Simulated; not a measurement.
# Ru (P6_3/mmc, 2 atoms in the cell): free strain along b against strain, fitted and tested on a withheld row

System: Ru (P6_3/mmc, 2 atoms in the cell), 2 Ru in the cell. From the study “Ru (P6_3/mmc, 2 atoms in the cell): modes against uniaxial strain along c”.

Method: DFT LDA, scalar-relativistic, plane waves, PAW; PAW set soft_1. Settings shared by all rows: cutoff 420 eV. The PAW files were made for PBE; the program adapts parts of them to the functional of the run, but their partial waves stay those of PBE, an approximation that was not tested in this session. Only the zone centre was solved, so an instability at another wavevector cannot show here.

Stress is positive in compression; energies are extrapolated to zero smearing, and E0 is that at rest; the edges not held and the atoms are relaxed in each cell; all runs use 18×18×12 k points and Methfessel-Paxton smearing of 0.2 eV.

Results; the value marked ? is withheld:

```tsv
strain (%)	free strain along b (%)
-4	?
-3	0.812
-2	0.517
-1	0.247
0	0.000
1	-0.229
2	-0.444
3	-0.644
4	-0.826
```

**Question.** Choose a law, fit it, and give the withheld free strain along b (strain = -4 %).

**Law.** A free edge answers a strain in proportion at first, so a cubic holds the ratio and its change. In symbols, y = c0 + c1 x + c2 x² + c3 x³, both in %, with free strain along b in %.

**Fit.** Least squares on 8 rows gives c0 = -8.9610e-4, c1 = -0.23907, c2 = 0.009513 and c3 = -3.4596e-4.

```tsv
strain (%)	computed	fit	computed − fit
-3	0.812	0.8113	0.0007
-2	0.517	0.5181	-0.0011
-1	0.247	0.2480	-0.0010
0	0.000	-0.0009	0.0009
1	-0.229	-0.2308	0.0018
2	-0.444	-0.4438	-0.0002
3	-0.644	-0.6418	-0.0022
4	-0.826	-0.8271	0.0011
```

At zero strain the ratio is −c1 = 0.239, the Poisson ratio for this pair of directions.

**Prediction.** At strain = -4 % the law predicts 1.1297 %. The computed value is 1.131 %, 0.0013 above the prediction (0.1 % of it). The row lies beyond the fitted rows, so this is an extrapolation. The miss is about equal to the rms residual of the fit, 0.0013.

Wall times in the study that this comes from, which may hold more runs than are used here (LDA, Ru, 2 atoms, cutoff 420 eV), all on 4 threads of Arm Neoverse V2, shared host:

| run | k-mesh | runs | wall time |
| --- | --- | --- | --- |
| cell relaxation | 9×9×6 | 1 | 1.7 s |
| cell relaxation | 18×18×10 | 1 | 5.2 s |
| cell relaxation | 18×18×12 | 9 | 5 to 21 s each |
| DFPT phonons | 18×18×12 | 9 | 20 s each |

[Logs are printed without paths, hosts, clocks, repeated set-up lines and the standing remarks that a program may print on its own settings, such as how far it seeks lower states.]

[Hosts, paths, dates, database ids (printed as entryN), source tags and the programs' standing remarks are cut or masked in the printed files.]
